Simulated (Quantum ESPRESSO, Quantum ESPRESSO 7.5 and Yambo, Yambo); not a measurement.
**A GW chain in Yambo: CaS (Oldhamite)**

Wanted: ground state, empty states, screening and self-energy for CaS (Oldhamite).

Method: PBE and many-body steps on it, plane waves, in Quantum ESPRESSO 7.5 and Yambo 5.3.0.

This is a report of a sequence of runs, with most program output left out.

The database entry behind the starting cell differs from later determinations by our own check (0.1 to 0.3 % short, probably kX units), so it need not match the best structure at ambient conditions.

**1. Set-up**

It takes space group Fm-3m (No. 225, cubic). The conventional cell has a = 5.686 Å, b = 5.686 Å, c = 5.686 Å, α = 90.00°, β = 90.00°, γ = 90.00°. Ca has 6 S at 2.84 Å nearest. S has 6 Ca at 2.84 Å nearest. Farther neighbours and most contacts between anions are not listed.

The cell and positions come from the Crystallography Open Database and are kept as given unless a step says otherwise.

**2. Ground state**

This step: Quantum ESPRESSO 7.5; DFT, PBE, plane waves, norm-conserving pseudopotentials.

The ground-state density comes first.

The input, pw.in:

```
&control
  calculation = 'scf'
  prefix = 'x'
  outdir = 'o'
  pseudo_dir = 'pseudo'
/
&system
  ibrav = 0
  nat = 2
  ntyp = 2
  ecutwfc = 56.0
  nbnd = 13
  force_symmorphic = .true.
/
&electrons
  conv_thr = 1e-10
  electron_maxstep = 80
  mixing_beta = 0.5
/
ATOMIC_SPECIES
  Ca 40.078 Ca.upf
  S 32.06 S.upf
CELL_PARAMETERS angstrom
  -0.0000000000 2.8430000000 2.8430000000
  2.8430000000 -0.0000000000 2.8430000000
  2.8430000000 2.8430000000 -0.0000000000
ATOMIC_POSITIONS crystal
  Ca 0.0000000000 0.0000000000 0.0000000000
  S 0.5000000000 0.5000000000 0.5000000000
K_POINTS automatic
  6 6 6 0 0 0
```

Started as:

```bash
$ OMP_NUM_THREADS=1 mpirun -n 4 pw.x -nk 4 -in pw.in > pw.out
```

Run time: 3.4 s. Hardware: 4 MPI ranks of Arm Neoverse V2, shared host; peak memory 0.21 GiB.

This step gave:

```
total energy               : -1358.0669 eV
gap                        : 2.353 eV
k of the valence top       : 0, 0, 0
k of the conduction bottom : 0, -0.5, -0.5
least direct gap           : 3.162 eV
```

The gap is indirect, with the least direct gap 0.81 eV higher.

**3. Bands along the symmetry lines**

Levels along a band path, at the cheap level, show where the edges lie and whether the meshes to come will hold them.

The input, pw.in:

```
&control
  calculation = 'bands'
  prefix = 'x'
  outdir = 'o'
  pseudo_dir = 'pseudo'
/
&system
  ibrav = 0
  nat = 2
  ntyp = 2
  ecutwfc = 56.0
  nbnd = 14
  force_symmorphic = .true.
/
&electrons
  conv_thr = 1e-9
  electron_maxstep = 80
  diago_full_acc = .true.
  diago_thr_init = 5e-6
/
ATOMIC_SPECIES
  Ca 40.078 Ca.upf
  S 32.06 S.upf
CELL_PARAMETERS angstrom
  -0.0000000000 2.8430000000 2.8430000000
  2.8430000000 -0.0000000000 2.8430000000
  2.8430000000 2.8430000000 -0.0000000000
ATOMIC_POSITIONS crystal
  Ca 0.0000000000 0.0000000000 0.0000000000
  S 0.5000000000 0.5000000000 0.5000000000
K_POINTS crystal
  50
  0.00000000 0.00000000 0.00000000 1
  0.06250000 0.00000000 0.06250000 1
  0.12500000 0.00000000 0.12500000 1
  0.18750000 0.00000000 0.18750000 1
  0.25000000 0.00000000 0.25000000 1
  0.31250000 0.00000000 0.31250000 1
  0.37500000 0.00000000 0.37500000 1
  0.43750000 0.00000000 0.43750000 1
  0.50000000 0.00000000 0.50000000 1
  0.51562500 0.03125000 0.51562500 1
  0.53125000 0.06250000 0.53125000 1
  0.54687500 0.09375000 0.54687500 1
  0.56250000 0.12500000 0.56250000 1
  0.57812500 0.15625000 0.57812500 1
  0.59375000 0.18750000 0.59375000 1
  0.60937500 0.21875000 0.60937500 1
  0.62500000 0.25000000 0.62500000 1
  0.37500000 0.37500000 0.75000000 1
  0.32812500 0.32812500 0.65625000 1
  0.28125000 0.28125000 0.56250000 1
  0.23437500 0.23437500 0.46875000 1
  0.18750000 0.18750000 0.37500000 1
  0.14062500 0.14062500 0.28125000 1
  0.09375000 0.09375000 0.18750000 1
  0.04687500 0.04687500 0.09375000 1
  0.00000000 0.00000000 0.00000000 1
  0.06250000 0.06250000 0.06250000 1
  0.12500000 0.12500000 0.12500000 1
  0.18750000 0.18750000 0.18750000 1
  0.25000000 0.25000000 0.25000000 1
  0.31250000 0.31250000 0.31250000 1
  0.37500000 0.37500000 0.37500000 1
  0.43750000 0.43750000 0.43750000 1
  0.50000000 0.50000000 0.50000000 1
  0.50000000 0.46875000 0.53125000 1
  0.50000000 0.43750000 0.56250000 1
  0.50000000 0.40625000 0.59375000 1
  0.50000000 0.37500000 0.62500000 1
  0.50000000 0.34375000 0.65625000 1
  0.50000000 0.31250000 0.68750000 1
  0.50000000 0.28125000 0.71875000 1
  0.50000000 0.25000000 0.75000000 1
  0.50000000 0.21875000 0.71875000 1
  0.50000000 0.18750000 0.68750000 1
  0.50000000 0.15625000 0.65625000 1
  0.50000000 0.12500000 0.62500000 1
  0.50000000 0.09375000 0.59375000 1
  0.50000000 0.06250000 0.56250000 1
  0.50000000 0.03125000 0.53125000 1
  0.50000000 0.00000000 0.50000000 1
```

Run time: 3.6 s. Hardware: 4 MPI ranks; peak memory 0.19 GiB; 14 s of CPU time.

This step gave:

| Quantity | Value |
| --- | --- |
| gap | 2.353 eV |
| k of the valence top | 0, 0, 0 |
| k of the conduction bottom | 0.5, 0, 0.5 |
| least direct gap | 3.162 eV |

The gap is 2.353 eV, as in the run before at this level.

The electronic bands at the labelled points (eV, zero at the top of the highest filled band; v1 is the highest filled band, c1 the lowest empty one):

```
    point      v4     v3     v2     v1    c1    c2    c3    c4
        Γ  -11.34   0.00   0.00   0.00  4.16  4.16  4.16  4.18
  halfway  -10.92  -1.97  -0.53  -0.53  3.10  5.15  5.21  5.90
        X  -10.71  -2.28  -0.81  -0.81  2.35  5.60  6.05  6.79
  halfway  -10.68  -2.22  -1.19  -0.88  2.76  5.87  6.41  6.67
        U  -10.61  -2.04  -1.87  -1.02  3.68  6.31  6.43  6.44
jump to K  -10.61  -2.04  -1.87  -1.02  3.68  6.31  6.43  6.44
  halfway  -10.83  -2.10  -0.90  -0.89  4.63  4.96  5.25  5.84
        Γ  -11.34   0.00   0.00   0.00  4.16  4.16  4.16  4.18
  halfway  -10.95  -1.83  -0.67  -0.67  4.29  4.97  4.97  6.18
        L  -10.52  -3.10  -1.16  -1.16  5.23  6.07  6.20  6.20
  halfway  -10.56  -2.64  -1.50  -1.17  4.99  5.31  6.45  6.77
        W  -10.59  -1.79  -1.79  -1.55  4.83  4.83  6.01  6.43
  halfway  -10.65  -2.16  -1.21  -1.20  3.16  5.83  6.32  6.60
        X  -10.71  -2.28  -0.81  -0.81  2.35  5.60  6.05  6.79
```

**4. Empty states on the mesh, 4×4×4 mesh, 112 bands**

The sums over transitions need many empty states on a uniform mesh; this step solves for them.

The input, pw.in:

```
&control
  calculation = 'nscf'
  prefix = 'x'
  outdir = 'o'
  pseudo_dir = 'pseudo'
/
&system
  ibrav = 0
  nat = 2
  ntyp = 2
  ecutwfc = 56.0
  nbnd = 112
  force_symmorphic = .true.
/
&electrons
  conv_thr = 1e-9
  electron_maxstep = 80
  diago_full_acc = .true.
  diago_thr_init = 5e-6
/
ATOMIC_SPECIES
  Ca 40.078 Ca.upf
  S 32.06 S.upf
CELL_PARAMETERS angstrom
  -0.0000000000 2.8430000000 2.8430000000
  2.8430000000 -0.0000000000 2.8430000000
  2.8430000000 2.8430000000 -0.0000000000
ATOMIC_POSITIONS crystal
  Ca 0.0000000000 0.0000000000 0.0000000000
  S 0.5000000000 0.5000000000 0.5000000000
K_POINTS automatic
  4 4 4 0 0 0
```

Wall time 4.6 s (4 MPI ranks); peak memory 0.27 GiB.

Numbers from this step:

- gap: 2.353 eV
- k of the valence top: 0, 0, 0
- k of the conduction bottom: 0, -0.5, -0.5
- least direct gap: 3.162 eV
- k points computed: 8
- lowest point of the top converged band, above the valence top: 85.8463 eV

On this mesh the gap is 2.353 eV.

**5. Conversion and set-up**

This step: Yambo 5.3.0; conversion and set-up on PBE, plane waves, norm-conserving pseudopotentials.

The states are converted to the many-body program's format and the q mesh is built.

Started as:

```bash
$ (cd o/x.save; p2y > p2y.log; mv SAVE ../..); yambo > setup.log
```

**6. Screening and self-energy, 4×4×4 mesh, 112 bands, screening to 163.3 eV**

Now the one-shot GW correction: screening in the RPA, then the self-energy of the levels asked for.

This step: G0W0 on PBE, plane waves, norm-conserving pseudopotentials.

The input, gw1.in:

```
HF_and_locXC
gw0
dyson
ppa
em1d
rim_cut
RandQpts= 1000000
RandGvec= 1 RL
EXXRLvcs= 56 Ry
VXCRLvcs= 224 Ry
Chimod= "HARTREE"
% BndsRnXp
 1 | 112 |
%
NGsBlkXp= 12 Ry
% LongDrXp
 1 | 1 | 1 |
%
% GbndRnge
 1 | 112 |
%
DysSolver= "n"
ExtendOut
PPAPntXp= 27.21138 eV
% QPkrange
 1 | 1 | 7 | 10 |
 7 | 7 | 7 | 10 |
%
```

Started as:

```bash
$ OMP_NUM_THREADS=1 mpirun -n 4 yambo -F gw1.in -J gw1 -C gw1 > gw1.log
```

This step gave:

```yaml
g0w0_gap_on_the_points_computed: 4.235 eV
starting_gap_on_the_mesh: 2.353 eV
k_of_the_valence_top: 0, 0, 0
k_of_the_conduction_bottom: 0, -0.5, -0.5
least_direct_g0w0_gap_on_the_computed_points: 5.142 eV
z_at_the_valence_top: 0.7895
z_at_the_conduction_bottom: 0.8251
```

The gap on the mesh goes from 2.35 eV to 4.23 eV, a correction of +1.88 eV.

Limits: finite bands, cutoff and mesh; coarse k mesh. v1 is the top filled band, c1 the lowest empty one. Levels before and after the correction, in eV, zero at the valence-band top of each column:

```csv
,conduction bottom,valence top
Kohn-Sham,2.35,0.00
G0W0,4.23,0.00
```

|  | level | energy (eV) |
| --- | --- | --- |
| Kohn-Sham | Γ v2-v1 | 0.000 |
| Kohn-Sham | Γ c1-c2 | 4.163 |
| Kohn-Sham | (0 -0.5 -0.5) v2-v1 | -0.809 |
| Kohn-Sham | (0 -0.5 -0.5) c1 | 2.353 |
| Kohn-Sham | (0 -0.5 -0.5) c2 | 5.600 |
| G0W0 | Γ v2-v1 | 0.000 |
| G0W0 | Γ c1-c2 | 6.569 |
| G0W0 | (0 -0.5 -0.5) v2-v1 | -0.907 |
| G0W0 | (0 -0.5 -0.5) c1 | 4.235 |
| G0W0 | (0 -0.5 -0.5) c2 | 8.588 |

**7. Where the time went**

Times are wall times on the hardware named with each run, good to a factor of about two.

| step | time | memory (GiB) |
| --- | --- | --- |
| ground state | 3.4 s | 0.21 |
| bands along the symmetry lines | 3.6 s | 0.19 |
| empty states on the mesh | 4.6 s | 0.27 |

**8. What came out**

| Quantity | Value |
| --- | --- |
| PBE gap | 2.35 eV, indirect |
| G0W0 gap on the mesh | 4.23 eV |
| GW settings | 4×4×4 mesh, 112 bands, screening to 163.3 eV, Godby-Needs plasmon pole |
| known limits | not at the basis limit; coarse k mesh |

**Reading.** G0W0 moves the gap on the mesh from 2.35 eV to 4.23 eV (+1.88 eV), with Z of 0.79 and 0.83 at the edges. Only 2 of the mesh's irreducible points were corrected, so a valley elsewhere could overtake. The dearest step here is «screening and self-energy». Bands and cutoff are finite, so the gap is not at the basis limit. The miss can reach some tenths of an eV and take either sign; the mesh is an error of its own. In the G0W0 run levels were corrected at 2 k points alone, so a gap called «on the mesh» is the least over those, and an edge elsewhere would be missed. The 4×4×4 mesh is coarse for this cell, which bears on the long-range parts of exchange and screening.

[Paths, hosts, dates, memory and timing lines, banners, echoed tables and standing remarks are left out of the program output.]

[Logs are printed without paths, hosts, clocks, repeated set-up lines and the standing remarks that a program may print on its own settings, such as how far it seeks lower states.]

[Runs of the session that timed out or met a known fault of the program may be left out.]

[Hosts, paths, dates, database ids (printed as entryN), source tags and the programs' standing remarks are cut or masked in the printed files.]
